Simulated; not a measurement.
Computed results, one entry a study.

```
! title: SiO2 (Quartz, P3_121): phonons and vibrational spectra
! method: DFT PBE, scalar-relativistic, plane waves, PAW; PAW set soft_1
! program: unnamed code
! settings of one run: cutoff 420 eV, 6×6×4 k-mesh, fixed occupations, PAW set soft 1
! cost: 3 runs, 4.2 min in all on 4 threads of Intel Xeon at 2.50GHz (Skylake/Cascade Lake), shared host (the runs of this entry)
! notes: With the macroscopic field of the longitudinal modes the top of the zone-centre spectrum lies at 1202 cm⁻¹, against 1132 cm⁻¹ without it. These are harmonic frequencies at zero temperature: anharmonic shifts, linewidths and thermal expansion are left out.
! space group after relaxation (within 0.01 Å): P3_121
! volume per atom: 13.4 Å³
! gap on the k-mesh: 5.68 eV
! highest optical mode at the zone centre (no LO-TO term): 1132 cm⁻¹
! top of the zone-centre spectrum with the field: 1202 cm⁻¹
! lowest optical zone-centre mode: 114 cm⁻¹
! mean high-frequency dielectric constant: 2.44
! mean static dielectric constant: 4.64
! largest Born charge (third of the trace): 3.40 e
! imaginary modes at Γ (the only wavevector solved): none
CELL_PARAMETERS angstrom
5.02172 0.00000 0.00000
-2.51086 4.34894 0.00000
0.00000 0.00000 5.51016
ATOMIC_POSITIONS crystal
Si 0.52338 0.00000 0.33333
Si 0.00000 0.52338 0.66667
Si 0.47662 0.47662 0.00000
O 0.15888 0.41448 0.87197
O 0.58552 0.74440 0.20531
O 0.25560 0.84112 0.53864
O 0.41448 0.15888 0.12803
O 0.74440 0.58552 0.79469
O 0.84112 0.25560 0.46136
```

[Logs are printed without paths, hosts, clocks, repeated set-up lines and the standing remarks that a program may print on its own settings, such as how far it seeks lower states.]

[Hosts, paths, dates, database ids (printed as entryN), source tags and the programs' standing remarks are cut or masked in the printed files.]
